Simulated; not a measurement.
# V_Cs in CsH (Fm-3m), charge −1

One charge state (−1) of a vacancy in CsH (Fm-3m), run in a cell of 128 host atoms with 1 Cs taken out.

Method: plane-wave PAW DFT, PBEsol; relaxation and single points of a defect supercell at fixed charge in a uniform background.

Report form: the programs' logs are mostly left out.

**1. Starting point**

The cell holds 127 atoms: 63 Cs and 64 H. Cell: a = 17.676 Å, b = 17.676 Å, c = 17.676 Å, α = 60.0°, β = 60.0°, γ = 60.0°. It derives from CsH (space group Fm-3m). Nearest the centre at fractional (0.500, 0.500, 0.500): H52 at 3.12 Å, H54 at 3.12 Å, H46 at 3.12 Å, H78 at 3.12 Å, H76 at 3.12 Å, H84 at 3.12 Å, Cs55 at 4.42 Å, Cs53 at 4.42 Å. The cell carries charge −1.

Screening for the image-charge correction: ε∞ = 3.30, ε0 = 9.67, computed on the host (DFPT, PBEsol).

The cell's shortest repeat is 17.7 Å.

**2. The atoms on their starting sites, PBEsol**

The cell holds 1 electron more than the neutral one, with a uniform background that keeps it neutral on the whole.

Contents of qm1.ideal/input.yaml:

```yaml
crystal:
  lattice:
    - [0.0, 3.12476527, 3.12476527]
    - [3.12476527, 0.0, 3.12476527]
    - [3.12476527, 3.12476527, 0.0]
  atoms:
    - { symbol: Cs, position: [0.0, 0.0, 0.0] }
    - { symbol: H, position: [0.5, 0.5, 0.5] }
  supercell: [4, 4, 4]
  defects: [{ vacancy: 84 }]
total_charge: -1
basis:
  ecutwfc: 420
  xc_grid: 2
hamiltonian:
  xc: pbesol
kpoints:
  mp_grid: { grid: [1, 1, 1] }
scf:
  occupations: { method: fermi_dirac, width: 0.01 }
  max_iter: 100
output:
  forces: true
  charged_corrections:
    epsilon: 3.3
    static_epsilon: 9.67
    defect_position: [0.5, 0.5, 0.5]
  eigenvalues: true
checkpoint:
  write: "../qm1.ideal.run"
  compress: false
  write_wavefunctions: false
  write_every: 100000
```

Started as:

```
dft run input.yaml --threads 8 --pin off --max-ram 14131MiB --backend cpu --events-out ev --progress --plain --runs-dir out
```

The job ended after 49 s (8 threads of Arm Neoverse N1, shared host; peak memory 4.7 GiB; 5.8 min of CPU time).

**3. Relaxing the atoms**

Each atom starts 0.05 Å or so off its site in a random direction: a symmetric start keeps its symmetry, and would miss off-centre moves and Jahn–Teller distortions.

Contents of qm1.relax/input.yaml:

```yaml
crystal:
  lattice:
    - [0.0, 3.12476527, 3.12476527]
    - [3.12476527, 0.0, 3.12476527]
    - [3.12476527, 3.12476527, 0.0]
  atoms:
    - { symbol: Cs, position: [0.0, 0.0, 0.0] }
    - { symbol: H, position: [0.5, 0.5, 0.5] }
  supercell: [4, 4, 4]
  defects: [{ vacancy: 84 }]
total_charge: -1
basis:
  ecutwfc: 420
  xc_grid: 2
hamiltonian:
  xc: pbesol
kpoints:
  mp_grid: { grid: [1, 1, 1] }
scf:
  occupations: { method: fixed }
  max_iter: 100
output:
  forces: true
  charged_corrections:
    epsilon: 3.3
    static_epsilon: 9.67
    defect_position: [0.5, 0.5, 0.5]
relax:
  f_tol: 0.02
  max_steps: 60
  random_displacement: { amplitude: 0.05, seed: 11 }
checkpoint:
  write: "../qm1.relax.run"
  compress: false
  write_wavefunctions: true
  write_every: 100000
```

Elapsed: 2 min, on 8 threads; peak memory 5 GiB.

Relaxation path:

```tsv
step	energy less that of the first step (eV)	largest force component (eV/Å)
1	0.0000	0.3962
2	-0.6257	0.0732
3	-0.6917	0.0116
```

The atoms that moved most (Å, from the sites as typed, ahead of the random displacement, the mean shift of all atoms taken out):

```tsv
atom	dx	dy	dz	length
H84	0.004	0.003	0.283	0.283
H46	0.006	0.004	-0.280	0.280
H52	0.002	-0.277	0.000	0.277
H54	0.276	-0.008	0.000	0.276
H76	-0.275	0.002	0.000	0.275
H78	0.004	0.270	0.000	0.270
Cs53	0.008	0.087	0.085	0.122
Cs86	-0.083	-0.089	-0.004	0.121
```

The largest force component ends at 0.0116 eV/Å, within the tolerance of 0.02 eV/Å. The energy fell by 0.69 eV, counted from the randomly displaced start.

The atoms nearest to the centre after the run:

```tsv
atom	distance (Å)
H78	3.390
H54	3.395
H76	3.405
H84	3.406
H52	3.406
H46	3.407
Cs86	4.291
Cs92	4.297
Cs116	4.298
Cs90	4.300
Cs79	4.300
Cs114	4.301
Cs53	4.302
Cs108	4.303
Cs55	4.303
Cs77	4.306
```

**4. Single point**

The energy is taken again at one point at (¼, ¼, ¼), on the same structure. This run also reports how far each state near the gap is spread.

The sampling is now one point at (¼, ¼, ¼).

Contents of qm1.quarter/input.yaml:

```yaml
crystal:
  checkpoint: "../qm1.relax.run"
  host: checkpoint
total_charge: -1
basis:
  ecutwfc: 420
  xc_grid: 2
hamiltonian:
  xc: pbesol
kpoints:
  mp_grid: { grid: [1, 1, 1], shift: [0.25, 0.25, 0.25] }
scf:
  occupations: { method: fixed }
  max_iter: 100
output:
  forces: true
  charged_corrections:
    epsilon: 3.3
    static_epsilon: 9.67
    defect_position: [0.5, 0.5, 0.5]
  eigenvalues: true
  eigenstates: { localisation: true }
  populations: true
checkpoint:
  read: "../qm1.relax.run"
  write: "../qm1.quarter.run"
  compress: false
  write_wavefunctions: false
  write_every: 100000
```

Wall time 2.6 min (8 threads); peak memory 8 GiB; 20 min of CPU time.

Under PBEsol at one point at (¼, ¼, ¼) the largest force component on this structure is 0.01 eV/Å.

States next to the filling edge at the first k-point, on the run's own zero (eigenstates.tsv). The participation number counts the atoms that a state is spread over, of 127; bands count from 0.

```tsv
spin	band	energy (eV)	occupation	participation	largest share on	share
both	310	3.302	2.00	9.3	H54	0.19
both	311	3.303	2.00	9.4	H46	0.21
both	312	3.484	2.00	24.1	H85	0.05
both	313	3.539	2.00	65.8	H52	0.03
both	314	3.562	2.00	54.9	H52	0.04
both	315	3.562	2.00	54.8	H46	0.04
both	316	5.764	0.00	122.7	H18	0.01
both	317	5.764	0.00	122.7	H123	0.01
both	318	5.776	0.00	125.1	Cs57	0.01
both	319	5.804	0.00	118.2	Cs126	0.01
both	320	6.401	0.00	121.5	H2	0.01
```

Under PBEsol at one point at (¼, ¼, ¼), the highest filled state is spread over 55 of 127 atoms, and the lowest empty one, 2.20 eV above it, is spread over 123 of 127 atoms.

Valence electrons by atom (Löwdin), nearest atoms first, with the excess over far atoms of the same element, which can also hold differences between inequivalent host sites (the log counts sites from 0):

```tsv
atom	distance from the centre (Å)	electrons	excess
H78	3.39	1.607	0.006
H54	3.39	1.607	0.006
H76	3.41	1.607	0.006
H84	3.41	1.607	0.006
H52	3.41	1.607	0.006
H46	3.41	1.607	0.006
Cs86	4.29	8.307	-0.013
Cs92	4.30	8.307	-0.013
```

**5. Single point**

The relaxed structure is kept and the sampling changed to a 2×2×2 shifted mesh.

The sampling is now a 2×2×2 shifted mesh.

Contents of qm1.mesh/input.yaml:

```yaml
crystal:
  checkpoint: "../qm1.relax.run"
  host: checkpoint
total_charge: -1
basis:
  ecutwfc: 420
  xc_grid: 2
hamiltonian:
  xc: pbesol
kpoints:
  mp_grid: { grid: [2, 2, 2], shift: [0.5, 0.5, 0.5] }
scf:
  occupations: { method: fixed }
  max_iter: 100
output:
  forces: true
  charged_corrections:
    epsilon: 3.3
    static_epsilon: 9.67
    defect_position: [0.5, 0.5, 0.5]
  eigenvalues: true
checkpoint:
  read: "../qm1.relax.run"
  write: "../qm1.mesh.run"
  compress: false
  write_wavefunctions: false
  write_every: 100000
```

It took 10 min on 8 threads; peak memory 10 GiB; 79 min of CPU time.

Under PBEsol at a 2×2×2 shifted mesh the largest force component on this structure is 0.01 eV/Å. Filled and empty levels lie 2.20 eV apart.

From the caveats of place-levels on the PBEsol run of this state at a 2×2×2 shifted mesh, each cut to its opening words:

- charge −1: how wide its charge is, is not read beside other atoms or cores, and a band state would take no correction

**6. Outcome**

* charge: −1
* total moment: none, the run has no spin polarisation
* energy gained in the first finished relaxation of this state as set up: 0.69 eV, from the randomly displaced start
* largest displacement from the ideal sites: 0.28 Å
* atoms nearest to the centre: H 3.39, H 3.39, H 3.41, H 3.41, H 3.41, H 3.41 Å
* correction by place-levels, image charge and alignment (PBEsol): 0.25 eV
* highest filled state at the first k-point: spread over 55 of 127 atoms
* lowest empty state at the first k-point: 2.20 eV above it, spread over 123 of 127 atoms

In words: At charge −1 the cell relaxes by 0.69 eV from its start (a figure that depends in part on that start) in its first finished relaxation; after the last one (PBEsol) atoms stand up to 0.28 Å from the ideal sites; at the first k-point the highest filled state is spread over 55 of 127 atoms and the lowest empty one lies 2.20 eV above it. place-levels (PBEsol) holds charge −1 at 0 μB, and puts (0/−1) at 0.00 eV (with band filling) above the valence top, with a gap of 2.06 eV. Counted from the ideal sites, the relaxation gains 0.53 eV. Under PBEsol, the energy fell by 0.692 eV from the randomly displaced start; against the sites as typed, H84 ends farthest off, by 0.28 Å, once the mean shift is taken out. Keep in mind: PBEsol makes the gap too small and tends to spread out bound carriers; spin–orbit coupling, which can matter with heavy atoms, is left out.

[Logs are printed without paths, hosts, clocks, repeated set-up lines and the standing remarks that a program may print on its own settings, such as how far it seeks lower states.]

[Hosts, paths, dates, database ids (printed as entryN), source tags and the programs' standing remarks are cut or masked in the printed files.]

[A defect's name tells the site on which it was built; relaxed atoms can leave that site.]

[For some hosts the program warned that the k-mesh of the response run may be too coarse for force constants and the static dielectric constant; such warnings are not shown here.]
